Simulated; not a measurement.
**Charge state 0 of Al_Zn in ZnS (F-43m)**

Aim: the structure, spin and electronic states of Al_Zn in ZnS (F-43m) with charge 0. The model is a cell of 54 host atoms with 1 Zn taken out and 1 Al put in.

Calculated with an electronic-structure code; plane-wave PAW DFT, r2SCAN; relaxation and single points of a defect supercell.

## (1) Starting point

The cell holds 54 atoms: 26 Zn, 27 S and 1 Al. Its edges and angles: a = 11.435 Å, b = 11.435 Å, c = 11.435 Å, α = 60.0°, β = 60.0°, γ = 60.0°. It derives from ZnS (space group F-43m). Nearest the centre at fractional (0.667, 0.333, 0.667): Al47 at 0.00 Å, S22 at 2.33 Å, S40 at 2.33 Å, S24 at 2.33 Å, S28 at 2.33 Å, Zn43 at 3.81 Å, Zn35 at 3.81 Å, Zn11 at 3.81 Å.

Screening for the image-charge correction: ε∞ = 6.09, ε0 = 9.21, computed on the host (DFPT, PBEsol, on the r2SCAN cell), and a cell off the functional's own equilibrium shifts the ionic part.

The cell's shortest repeat is 11.4 Å.

The run is spin-polarised, with the moment locked to 1 μB.

## (2) Relaxing the atoms, r2SCAN

Random displacements of about 0.05 Å break the site symmetry at the start, so that the relaxation can reach a distorted minimum if there is one. Forces are taken at one point at (¼, ¼, ¼). The electron count is odd, so at least one spin is unpaired; this run locks the moment at 1 μB.

Input file q0_M1.relax/input.yaml:

```yaml
crystal:
  lattice:
    - [0.0, 8.08548368, 8.08548368]
    - [8.08548368, 0.0, 8.08548368]
    - [8.08548368, 8.08548368, 0.0]
  atoms:
    - { symbol: Zn, position: [0.0, 0.0, 0.0] }
    - { symbol: S, position: [0.25, 0.25, 0.25] }
    - { symbol: Zn, position: [0.0, 0.0, 0.33333333] }
    - { symbol: S, position: [0.25, 0.25, 0.58333333] }
    - { symbol: Zn, position: [0.0, 0.0, 0.66666667] }
    - { symbol: S, position: [0.25, 0.25, 0.91666667] }
    - { symbol: Zn, position: [0.0, 0.33333333, 0.0] }
    - { symbol: S, position: [0.25, 0.58333333, 0.25] }
    - { symbol: Zn, position: [0.0, 0.33333333, 0.33333333] }
    - { symbol: S, position: [0.25, 0.58333333, 0.58333333] }
    - { symbol: Zn, position: [0.0, 0.33333333, 0.66666667] }
    - { symbol: S, position: [0.25, 0.58333333, 0.91666667] }
    - { symbol: Zn, position: [0.0, 0.66666667, 0.0] }
    - { symbol: S, position: [0.25, 0.91666667, 0.25] }
    - { symbol: Zn, position: [0.0, 0.66666667, 0.33333333] }
    - { symbol: S, position: [0.25, 0.91666667, 0.58333333] }
    - { symbol: Zn, position: [0.0, 0.66666667, 0.66666667] }
    - { symbol: S, position: [0.25, 0.91666667, 0.91666667] }
    - { symbol: Zn, position: [0.33333333, 0.0, 0.0] }
    - { symbol: S, position: [0.58333333, 0.25, 0.25] }
    - { symbol: Zn, position: [0.33333333, 0.0, 0.33333333] }
    - { symbol: S, position: [0.58333333, 0.25, 0.58333333] }
    - { symbol: Zn, position: [0.33333333, 0.0, 0.66666667] }
    - { symbol: S, position: [0.58333333, 0.25, 0.91666667] }
    - { symbol: Zn, position: [0.33333333, 0.33333333, 0.0] }
    - { symbol: S, position: [0.58333333, 0.58333333, 0.25] }
    - { symbol: Zn, position: [0.33333333, 0.33333333, 0.33333333] }
    - { symbol: S, position: [0.58333333, 0.58333333, 0.58333333] }
    - { symbol: Zn, position: [0.33333333, 0.33333333, 0.66666667] }
    - { symbol: S, position: [0.58333333, 0.58333333, 0.91666667] }
    - { symbol: Zn, position: [0.33333333, 0.66666667, 0.0] }
    - { symbol: S, position: [0.58333333, 0.91666667, 0.25] }
    - { symbol: Zn, position: [0.33333333, 0.66666667, 0.33333333] }
    - { symbol: S, position: [0.58333333, 0.91666667, 0.58333333] }
    - { symbol: Zn, position: [0.33333333, 0.66666667, 0.66666667] }
    - { symbol: S, position: [0.58333333, 0.91666667, 0.91666667] }
    - { symbol: Zn, position: [0.66666667, 0.0, 0.0] }
    - { symbol: S, position: [0.91666667, 0.25, 0.25] }
    - { symbol: Zn, position: [0.66666667, 0.0, 0.33333333] }
    - { symbol: S, position: [0.91666667, 0.25, 0.58333333] }
    - { symbol: Zn, position: [0.66666667, 0.0, 0.66666667] }
    - { symbol: S, position: [0.91666667, 0.25, 0.91666667] }
    - { symbol: Zn, position: [0.66666667, 0.33333333, 0.0] }
    - { symbol: S, position: [0.91666667, 0.58333333, 0.25] }
    - { symbol: Zn, position: [0.66666667, 0.33333333, 0.33333333] }
    - { symbol: S, position: [0.91666667, 0.58333333, 0.58333333] }
    - { symbol: Al, position: [0.66666667, 0.33333333, 0.66666667] }
    - { symbol: S, position: [0.91666667, 0.58333333, 0.91666667] }
    - { symbol: Zn, position: [0.66666667, 0.66666667, 0.0] }
    - { symbol: S, position: [0.91666667, 0.91666667, 0.25] }
    - { symbol: Zn, position: [0.66666667, 0.66666667, 0.33333333] }
    - { symbol: S, position: [0.91666667, 0.91666667, 0.58333333] }
    - { symbol: Zn, position: [0.66666667, 0.66666667, 0.66666667] }
    - { symbol: S, position: [0.91666667, 0.91666667, 0.91666667] }
  host:
    repeats: [3, 3, 3]
    atoms:
      - { symbol: Zn, position: [0.0, 0.0, 0.0] }
      - { symbol: S, position: [0.75, 0.75, 0.75] }
basis:
  ecutwfc: 500
  xc_grid: 2
hamiltonian:
  xc: r2scan
  pseudopotentials: { kind: paw, paw: { folder: soft_1 } }
kpoints:
  mp_grid: { grid: [1, 1, 1], shift: [0.25, 0.25, 0.25] }
magnetization:
  spin_polarized: true
  initial_magnetization: 1
  spin_locking: { lock_magnetization: hard }
scf:
  occupations: { method: fixed }
  max_iter: 80
output:
  forces: true
  charged_corrections:
    epsilon: 6.09
    static_epsilon: 9.21
    defect_position: [0.666667, 0.333333, 0.666667]
relax:
  f_tol: 0.02
  max_steps: 80
  random_displacement: { amplitude: 0.05, seed: 1198 }
checkpoint:
  write: "../q0_M1.relax.run"
  compress: false
  write_wavefunctions: true
  write_every: 100000
```

Run with:

```
$ dft run input.yaml --threads 8 --pin off --max-ram 15073MiB --backend cpu --events-out ev --progress --plain --runs-dir out
```

Numbers of over 12 decimals in the logs are rounded to 6 here.

The program printed:

```text
[... repeated set-up lines and file paths are left out, and long positions are rounded to six places ...]
Warning: This run holds its total moment fixed (magnetization.spin_locking.lock_magnetization: hard) and mixes its density by anderson or broyden (scf.mixing.algorithm, typed or taken by auto). [...]
Engine: dft, aarch64-unknown-linux-gnu
Pseudopotentials: kind: paw
Pseudopotential: Zn, paw, valence charge 12, recommended cutoff 500 eV (meta_gga), soft_1/Zn.paw
Pseudopotential: S, paw, valence charge 6, recommended cutoff 500 eV (meta_gga), soft_1/S.paw
Pseudopotential: Al, paw, valence charge 3, recommended cutoff 500 eV (meta_gga), soft_1/Al.paw
Functional definition: r2SCAN
  parameter k0 = 0.174
  parameter k1 = 0.065
  parameter a1 = 4.9479
  exchange = r2scan_x(k0 = k0, k1 = k1, a1 = a1)
  correlation = r2scan_c
Crystal: 54 atoms, lattice volume = 1057.178 Å³
Basis set: ecut = 500 eV, 26813 PW (Γ), exchange–correlation on 180×180×180 points (8 copies of the dense FFT grid, shifted against one another)
Bands: 293, of which v1, the nominal top of the filled ones, is band 239 counted from 1 (238 counted from 0)
Symmetry: 1 space group operations
k-points: 1
Non-local potential: Zn, projectors of the file, l = 0: 2, l = 1: 2, l = 2: 3, l = 3: 1
Non-local potential: S, projectors of the file, l = 0: 2, l = 1: 2, l = 2: 1
Non-local potential: Al, projectors of the file, l = 0: 2, l = 1: 2, l = 2: 1
PAW form: soft (Blöchl's): semilocal exchange-correlation on the pseudo side does not see the compensation charge
PAW frozen core: Zn, regenerated for the run's functional (the file was generated under x = pbe(κ = 0.804, μ = 0.219515), c = pbe(β = 0.066725))
PAW frozen core: S, regenerated for the run's functional (the file was generated under x = pbe(κ = 0.804, μ = 0.219515), c = pbe(β = 0.066725))
PAW frozen core: Al, regenerated for the run's functional (the file was generated under x = pbe(κ = 0.804, μ = 0.219515), c = pbe(β = 0.066725))
PAW one-centre angular grid: Zn, 590 points (default); XC on 160 Gauss nodes
PAW one-centre angular grid: S, 302 points (default); XC on 160 Gauss nodes
PAW one-centre angular grid: Al, 302 points (default); XC on 160 Gauss nodes
Initial density: superposition of atomic densities (chi_scale 0.1, normalization cell, long waves kept (reshape's long-wave potential 0.08 eV rms))
Starting moments: Σ|m| = 1 μB on 54 of 54 sites
Initial wavefunctions: pseudopotential atomic-orbital guess
Functional: x = r2scan, c = r2scan; τ floored in thin density (d = 2e-4 eV/Å³)
SCF iter   1: F=—  HF=-111515.444882 eV  |F-HF|=—  |Δ(HF+E_count)|=         —  Δρ=2.80e-2 (↑2.58e-2 ↓2.80e-2)  dr2=1.80e1  dr2_τ=1.06e-1  dr2_m=1.56e-2  M=1.000 μB ∫|m|=1.000 μB  β_m=1.20  ethr=3.10e-3  ⟨swp⟩=5.0  Hψ=2142  notcnv=0  defer=98
preconditioner: auto → Resta (q_TF=auto, 2.389 Å⁻¹)  ε∞=5.4  [insulator: Δε(μ)=0.730 eV  Ē_g=11.932 eV  n_scr=258 (ndim 8)  ℏωp=24.9 eV  f_vac=0.000  ε∞_Penn≈5.4]
spin=Collinear: Resta preconditioning applied to the charge; magnetization (m = ρ↑ − ρ↓) channel mixes plain (no charge-response kernel on spin).
SCF iter   2: F=—  HF=-111513.707675 eV  |F-HF|=—  |Δ(HF+E_count)|=    1.74e0  Δρ=1.56e-2 (↑1.56e-2 ↓1.55e-2)  dr2=7.11e0  dr2_τ=1.21e-2  dr2_m=2.50e-4  M=1.000 μB ∫|m|=1.028 μB  β_m=1.20  ethr=3.10e-3  ⟨swp⟩=3.0  Hψ=1029  notcnv=0  defer=100  κ⁻¹=1.0e0(r=1)
SCF iter   3: F=—  HF=-111513.458308 eV  |F-HF|=—  |Δ(HF+E_count)|=   2.49e-1  Δρ=5.71e-3 (↑5.66e-3 ↓5.71e-3)  dr2=1.26e0  dr2_τ=3.14e-3  dr2_m=8.53e-4  M=1.000 μB ∫|m|=1.063 μB  β_m=1.20  ethr=1.49e-3  ⟨swp⟩=4.0  Hψ=972  notcnv=0  defer=104  κ⁻¹=3.3e-2(r=2)
SCF iter   4: F=—  HF=-111513.456154 eV  |F-HF|=—  |Δ(HF+E_count)|=   2.15e-3  Δρ=2.20e-3 (↑1.87e-3 ↓2.20e-3)  dr2=1.28e-1  dr2_τ=7.35e-4  dr2_m=1.26e-3  M=1.000 μB ∫|m|=1.084 μB  β_m=1.20  ethr=2.64e-4  ⟨swp⟩=3.5  Hψ=1024  notcnv=0  defer=105  κ⁻¹=6.9e-3(r=3)
SCF iter   5: F=—  HF=-111513.494613 eV  |F-HF|=—  |Δ(HF+E_count)|=   3.85e-2  Δρ=1.47e-3 (↑1.47e-3 ↓1.37e-3)  dr2=5.74e-2  dr2_τ=2.26e-4  dr2_m=9.88e-5  M=1.000 μB ∫|m|=1.083 μB  β_m=1.20  ethr=2.67e-5  ⟨swp⟩=2.0  Hψ=567  notcnv=0  defer=105  κ⁻¹=1.8e-3(r=4)
SCF iter   6: F=—  HF=-111513.501469 eV  |F-HF|=—  |Δ(HF+E_count)|=   6.86e-3  Δρ=3.87e-4 (↑3.18e-4 ↓3.87e-4)  dr2=4.71e-3  dr2_τ=4.11e-5  dr2_m=6.26e-5  M=1.000 μB ∫|m|=1.085 μB  β_m=1.20  ethr=1.20e-5  ⟨swp⟩=3.5  Hψ=815  notcnv=0  defer=105  κ⁻¹=2.6e-4(r=5)
SCF iter   7: F=—  HF=-111513.502096 eV  |F-HF|=—  |Δ(HF+E_count)|=   6.27e-4  Δρ=2.94e-4 (↑2.94e-4 ↓2.91e-4)  dr2=2.54e-3  dr2_τ=1.46e-5  dr2_m=1.21e-6  M=1.000 μB ∫|m|=1.083 μB  β_m=1.20  ethr=9.88e-7  ⟨swp⟩=2.5  Hψ=775  notcnv=0  defer=105  κ⁻¹=3.5e-5(r=6)
SCF iter   8: F=—  HF=-111513.503554 eV  |F-HF|=—  |Δ(HF+E_count)|=   1.46e-3  Δρ=1.11e-4 (↑1.09e-4 ↓1.11e-4)  dr2=3.96e-4  dr2_τ=2.15e-6  dr2_m=3.37e-6  M=1.000 μB ∫|m|=1.081 μB  β_m=1.20  ethr=5.32e-7  ⟨swp⟩=2.0  Hψ=969  notcnv=0  defer=105  κ⁻¹=4.2e-6(r=7)
SCF iter   9: F=—  HF=-111513.503603 eV  |F-HF|=—  |Δ(HF+E_count)|=   4.91e-5  Δρ=1.14e-4 (↑1.14e-4 ↓1.11e-4)  dr2=2.86e-4  dr2_τ=8.12e-7  dr2_m=2.44e-7  M=1.000 μB ∫|m|=1.082 μB  β_m=1.20  ethr=8.30e-8  ⟨swp⟩=2.0  Hψ=729  notcnv=0  defer=105  κ⁻¹=1.2e-6(r=8)
SCF iter  10: F=—  HF=-111513.503546 eV  |F-HF|=—  |Δ(HF+E_count)|=   5.69e-5  Δρ=3.42e-5 (↑3.38e-5 ↓3.42e-5)  dr2=3.56e-5  dr2_τ=9.90e-8  dr2_m=3.09e-7  M=1.000 μB ∫|m|=1.082 μB  β_m=1.20  ethr=5.99e-8  ⟨swp⟩=2.0  Hψ=571  notcnv=0  defer=105  κ⁻¹=1.0e-6(r=8)
SCF iter  11: F=-111513.503496 eV  HF=-111513.503491 eV  |F-HF|=4.52e-6  |Δ(HF+E_count)|=   5.44e-5  Δρ=1.41e-5 (↑1.40e-5 ↓1.41e-5)  dr2=4.71e-6  dr2_τ=2.93e-8  dr2_m=3.03e-8  M=1.000 μB ∫|m|=1.082 μB  ethr=2.10e-9  ⟨swp⟩=4.0  Hψ=1993  notcnv=0
SCF 1 converged in 11 iterations: F = -111513.503496 eV  dr2 = 4.71e-6
  greatest PAW one-centre occupation: 0.984 electrons in one spin orbital (limit 2), on the Zn atom at site 42 (counted from 0), in its partial waves of l = 2
relax step   1: F+E_penalty+E_count = -111513.50349597 eV  Δ(F+E_penalty+E_count) = +0.000e0 eV  max|allowed force component| = 1.035e0 eV/Å  Δτ_max = 0.0000 Å  (11 SCF iters, dr2 threshold 1.00e-5 eV, accepted)
[... the SCF cycles and remarks between the steps are left out from here to the last step ...]
relax step   2: F+E_penalty+E_count = -111514.01277649 eV  Δ(F+E_penalty+E_count) = -5.093e-1 eV  max|allowed force component| = 5.228e-1 eV/Å  Δτ_max = 0.0594 Å  (7 SCF iters, dr2 threshold 6.69e-5 eV, accepted)
relax step   3: F+E_penalty+E_count = -111514.22244999 eV  Δ(F+E_penalty+E_count) = -2.097e-1 eV  max|allowed force component| = 4.864e-2 eV/Å  Δτ_max = 0.0620 Å  (8 SCF iters, dr2 threshold 1.71e-5 eV, accepted)
relax step   4: F+E_penalty+E_count = -111514.22477288 eV  Δ(F+E_penalty+E_count) = -2.323e-3 eV  max|allowed force component| = 2.483e-2 eV/Å  Δτ_max = 0.0126 Å  (9 SCF iters, accepted)
relax step   5: F+E_penalty+E_count = -111514.22251197 eV  Δ(F+E_penalty+E_count) = +2.261e-3 eV  max|allowed force component| = 3.145e-2 eV/Å  Δτ_max = 0.0138 Å  (9 SCF iters, rejected (line search))
SCF iter   1: F=—  HF=-111514.221089 eV  |F-HF|=—  |Δ(HF+E_count)|=         —  Δρ=2.46e-4 (↑2.21e-4 ↓2.46e-4)  dr2=1.47e-3  dr2_τ=1.17e-3  dr2_m=3.00e-6  M=1.000 μB ∫|m|=1.074 μB  β_m=1.20  ethr=2.92e-6  ⟨swp⟩=6.0  Hψ=1501  notcnv=0  defer=105
SCF iter   2: F=—  HF=-111514.224834 eV  |F-HF|=—  |Δ(HF+E_count)|=   3.75e-3  Δρ=1.56e-4 (↑1.56e-4 ↓1.53e-4)  dr2=5.25e-4  dr2_τ=2.46e-6  dr2_m=1.29e-7  M=1.000 μB ∫|m|=1.075 μB  β_m=1.20  ethr=3.07e-7  ⟨swp⟩=2.5  Hψ=1120  notcnv=0  defer=105  κ⁻¹=1.0e0(r=1)
SCF iter   3: F=—  HF=-111514.224821 eV  |F-HF|=—  |Δ(HF+E_count)|=   1.29e-5  Δρ=1.00e-4 (↑9.75e-5 ↓1.00e-4)  dr2=2.25e-4  dr2_τ=7.22e-7  dr2_m=4.34e-8  M=1.000 μB ∫|m|=1.075 μB  β_m=1.20  ethr=1.10e-7  ⟨swp⟩=1.5  Hψ=488  notcnv=0  defer=101  κ⁻¹=3.9e-2(r=2)
SCF iter   4: F=—  HF=-111514.224843 eV  |F-HF|=—  |Δ(HF+E_count)|=   2.22e-5  Δρ=1.65e-5 (↑1.49e-5 ↓1.65e-5)  dr2=1.25e-5  dr2_τ=3.47e-8  dr2_m=5.02e-8  M=1.000 μB ∫|m|=1.075 μB  β_m=1.20  ethr=4.71e-8  ⟨swp⟩=2.5  Hψ=907  notcnv=0  defer=99  κ⁻¹=8.6e-4(r=3)
SCF iter   5: F=—  HF=-111514.225452 eV  |F-HF|=—  |Δ(HF+E_count)|=   6.09e-4  Δρ=1.15e-5 (↑1.15e-5 ↓1.09e-5)  dr2=6.77e-6  dr2_τ=1.37e-8  dr2_m=8.06e-9  M=1.000 μB ∫|m|=1.075 μB  β_m=1.20  ethr=2.63e-9  ⟨swp⟩=2.0  Hψ=638  notcnv=0  defer=99  κ⁻¹=5.9e-4(r=4)
SCF iter   6: F=—  HF=-111514.225454 eV  |F-HF|=—  |Δ(HF+E_count)|=   1.48e-6  Δρ=2.61e-6 (↑2.46e-6 ↓2.61e-6)  dr2=3.16e-7  dr2_τ=3.22e-9  dr2_m=1.00e-8  M=1.000 μB ∫|m|=1.075 μB  β_m=1.20  ethr=1.42e-9  ⟨swp⟩=2.0  Hψ=963  notcnv=0  defer=99  κ⁻¹=7.1e-5(r=5)
SCF iter   7: F=—  HF=-111514.225454 eV  |F-HF|=—  |Δ(HF+E_count)|=   1.15e-7  Δρ=1.76e-6 (↑1.73e-6 ↓1.76e-6)  dr2=1.46e-7  dr2_τ=4.54e-10  dr2_m=8.71e-10  M=1.000 μB ∫|m|=1.075 μB  β_m=1.20  ethr=2.10e-11  ⟨swp⟩=4.0  Hψ=1971  notcnv=0  κ⁻¹=2.3e-5(r=6)
SCF iter   8: F=-111514.225454 eV  HF=-111514.225454 eV  |F-HF|=1.96e-8  |Δ(HF+E_count)|=   1.43e-7  Δρ=7.18e-7 (↑7.18e-7 ↓6.61e-7)  dr2=1.62e-8  dr2_τ=1.29e-10  dr2_m=3.72e-10  M=1.000 μB ∫|m|=1.075 μB  ethr=2.10e-11  ⟨swp⟩=4.0  Hψ=1711  notcnv=0
SCF 6 converged in 8 iterations: F = -111514.225454 eV  dr2 = 1.62e-8
relax step   6: F+E_penalty+E_count = -111514.22545383 eV  Δ(F+E_penalty+E_count) = -6.809e-4 eV  max|allowed force component| = 2.405e-3 eV/Å  Δτ_max = 0.0062 Å  (8 SCF iters, accepted)
NSCF: frozen V_eff on 1 k-points
the band table was solved once a step of the walk had ended and its energy, with any forces and stress, was formed, with the checks that follow a solve (2629 applications of the Hamiltonian). They found nothing against the state; [...]
iter 1 solved again at ethr=3.40e-12 eV; its pass at ethr=3.10e-3 eV (dr2=1.62e-8 eV) is discarded
SCF iter   1: F=—  HF=-111514.225454 eV  |F-HF|=—  |Δ(HF+E_count)|=         —  Δρ=7.17e-7 (↑7.17e-7 ↓6.61e-7)  dr2=1.62e-8  dr2_τ=1.29e-10  dr2_m=3.71e-10  M=1.000 μB ∫|m|=1.075 μB  β_m=1.20  ethr=3.40e-12  ⟨swp⟩=2.0  Hψ=2102  notcnv=0
SCF iter   2: F=-111514.225454 eV  HF=-111514.225454 eV  |F-HF|=1.12e-8  |Δ(HF+E_count)|=   9.72e-9  Δρ=5.32e-7 (↑5.18e-7 ↓5.32e-7)  dr2=1.07e-8  dr2_τ=3.86e-11  dr2_m=1.07e-11  M=1.000 μB ∫|m|=1.075 μB  ethr=3.40e-12  ⟨swp⟩=2.5  Hψ=1072  notcnv=0
SCF 7 converged in 2 iterations: F = -111514.225454 eV  dr2 = 1.07e-8
NSCF: frozen V_eff on 1 k-points
the band table was solved once a step of the walk had ended and its energy, with any forces and stress, was formed, with the checks that follow a solve (1786 applications of the Hamiltonian). They found nothing against the state; [...]
SCF converged after 2 iterations
Stability not checked: this state was not tested for a lower state beside it, because the mixer in use, unlike msr1, does not test its closes by its own steps (another_mixer; see scf.mixing.algorithm and scf.lower_state_search)
Magnetization: 1.0000 μB (239.0000 up, 238.0000 down)
Absolute magnetization: 1.0878 μB (∫|ρ↑−ρ↓|, with the PAW one-centre terms)
Spin contamination: 0.0003 ħ² per cell (⟨S²⟩ above its minimum at these occupations)
Per-site moments (μB) at R_I (Å): [(0.00486566, 0.959685), (0.013627, 0.959681), (0.00486253, 0.957182), [... 51 left out ...]
Free energy (F): -111514.225454 eV
Harris-Foulkes:  -111514.225454 eV  (|F-HF|=1.12e-8)
Internal energy: -111514.225454 eV  (E = F + TS)
E sigma→0 (E₀):  -111514.225454 eV
Fermi energy:    8.651391 (↑ 8.651391, ↓ 5.510365) eV
--- Per-component energies (eV) ---
  E_band       = -34.916903
  E_kinetic    = 6688.883066
  E_local      = -59844.597218  (includes V_loc(G=0)·N_el)
  E_nonlocal   = 22426.497810
  E_hartree    = 22954.679013
  E_xc         = -4124.523882
  E_vxc        = -3776.639425  (∫ρ·V_xc dr)
  E_paw        = -66960.094962  (= ΣΔE_a)
  E_vpaw       = -11621.344341  (= ΣTr[D̂ρ^β])
  E_aug_tail   = 0.001783  (compensation charges beyond the density's cutoff)
  E_vtau       = 182.923282  (kinetic-family band-sum trace: ∫τ·v_τ [+ j·A + Jᵃ·Aᵃ] dr)
  E_ewald      = -32647.299215
  E_core_change = -7.771848  (= ΣΔE_core)
  E_smearing   = -0.000000  (= −TS)
  E_closure    = 0.000000  (closes the sum)
  Σ components = -111514.225454   (vs F -111514.225454, Δ=0.00e0)
--- Forces (eV/Å), atoms counted from 1 ---
  atom   1  Zn    -0.00023304     0.00055131     0.00029976
  atom   2  S      0.00193348     0.00079974    -0.00061905
  [... 8 atoms left out ...]
  atom  11  Zn    -0.00149908     0.00032460     0.00042308
  [... 10 atoms left out ...]
  atom  22  S      0.00034519     0.00065611     0.00112972
  [... 1 atom left out ...]
  atom  24  S     -0.00019145    -0.00047559    -0.00053993
  atom  25  Zn    -0.00045073    -0.00085144     0.00010998
  [... 2 atoms left out ...]
  atom  28  S      0.00021624    -0.00030615    -0.00048770
  [... 6 atoms left out ...]
  atom  35  Zn    -0.00046608     0.00109702    -0.00072656
  [... 4 atoms left out ...]
  atom  40  S      0.00130416     0.00018689     0.00048574
  [... 2 atoms left out ...]
  atom  43  Zn    -0.00034019     0.00084503    -0.00046898
  [... 3 atoms left out ...]
  atom  47  Al    -0.00242121    -0.00052436    -0.00095763
  [... 5 atoms left out ...]
  atom  53  Zn    -0.00013018    -0.00019693     0.00072521
  [... 1 atom left out ...]
  max |Σ_I F_I| component: 1.28e-3 eV/Å
--- Band table (eV) ---
  k-point 0 ↑: bands = ["-8.1758", "-7.7906", "-7.6021", "-7.5389", [... 285 left out ...] "12.7912", "12.8024", "12.8025", "12.8855"]
  k-point 0 ↓: bands = ["-8.1502", "-7.7665", "-7.5792", "-7.5141", [... 285 left out ...] "12.8240", "12.8343", "12.8344", "12.9147"]
--- Relaxed structure (6 steps of the walk, 5 accepted, 0 SCFs on fresh bases) ---
  F+E_penalty+E_count = -111514.22545383 eV   max|allowed force component| = 2.405e-3 eV/Å
  atoms:
    - { symbol: Zn, position: [0.000261, -0.000645, -6.181673933307899e-5] }
    - { symbol: S, position: [0.250114, 0.250166, 0.249760] }
    [... 8 atoms left out ...]
    - { symbol: Zn, position: [0.000235, 0.335110, 0.667641] }
    [... 10 atoms left out ...]
    - { symbol: S, position: [0.585577, 0.252695, 0.585201] }
    [... 1 atom left out ...]
    - { symbol: S, position: [0.585091, 0.252195, 0.910638] }
    - { symbol: Zn, position: [0.328834, 0.335202, -6.695942173345903e-5] }
    [... 2 atoms left out ...]
    - { symbol: S, position: [0.585088, 0.578092, 0.584747] }
    [... 6 atoms left out ...]
    - { symbol: Zn, position: [0.328815, 0.667424, 0.667733] }
    [... 4 atoms left out ...]
    - { symbol: S, position: [0.910951, 0.252205, 0.584748] }
    [... 2 atoms left out ...]
    - { symbol: Zn, position: [0.667938, 0.335101, -6.448829411731527e-5] }
    [... 3 atoms left out ...]
    - { symbol: Al, position: [0.666823, 0.333977, 0.666526] }
    [... 5 atoms left out ...]
    - { symbol: Zn, position: [0.667941, 0.667402, 0.667643] }
    [... 1 atom left out ...]
```

Elapsed: 3.1 min, on 8 threads of Arm Neoverse V2, shared host; peak memory 5 GiB.

Relaxation path:

| step | energy less that of the first step (eV) | largest force component (eV/Å) |
| --- | --- | --- |
| 1 | 0.0000 | 1.0349 |
| 2 | -0.5093 | 0.5228 |
| 3 | -0.7190 | 0.0486 |
| 4 | -0.7213 | 0.0248 |
| 5 | -0.7190 | 0.0314 |
| 6 | -0.7220 | 0.0024 |

Relaxation step 5 was tried and not accepted.

The atoms that moved most (Å, from the sites as typed, ahead of the random displacement, the mean shift of all atoms taken out):

```
atom      dx      dy      dz  length
 S22   0.040   0.040   0.040   0.069
 S40   0.032  -0.028  -0.029   0.051
 S28  -0.028   0.032  -0.028   0.051
 S24  -0.028  -0.028   0.032   0.051
Zn37  -0.031   0.017  -0.022   0.041
 Zn5  -0.021   0.017  -0.031   0.041
Zn35   0.017  -0.022  -0.031   0.041
Zn25   0.017  -0.031  -0.021   0.041
```

The largest force component ends at 0.0024 eV/Å, within the tolerance of 0.02 eV/Å. The energy fell by 0.72 eV, counted from the randomly displaced start.

Neighbours of Al47 at the end:

```csv
atom,distance (Å)
S22,2.277
S24,2.279
S28,2.279
S40,2.279
Zn43,3.825
Zn11,3.825
Zn53,3.825
Zn5,3.839
Zn25,3.839
Zn9,3.839
Zn37,3.839
Zn35,3.839
Zn51,3.839
Zn29,3.848
Zn41,3.849
Zn45,3.849
```

(Continued in part 2 of 2.)

[Logs are printed without paths, hosts, clocks, repeated set-up lines and the standing remarks that a program may print on its own settings, such as how far it seeks lower states.]

[Hosts, paths, dates, database ids (printed as entryN), source tags and the programs' standing remarks are cut or masked in the printed files.]

[A defect's name tells the site on which it was built; relaxed atoms can leave that site.]

[For some hosts the program warned that the k-mesh of the response run may be too coarse for force constants and the static dielectric constant; such warnings are not shown here.]
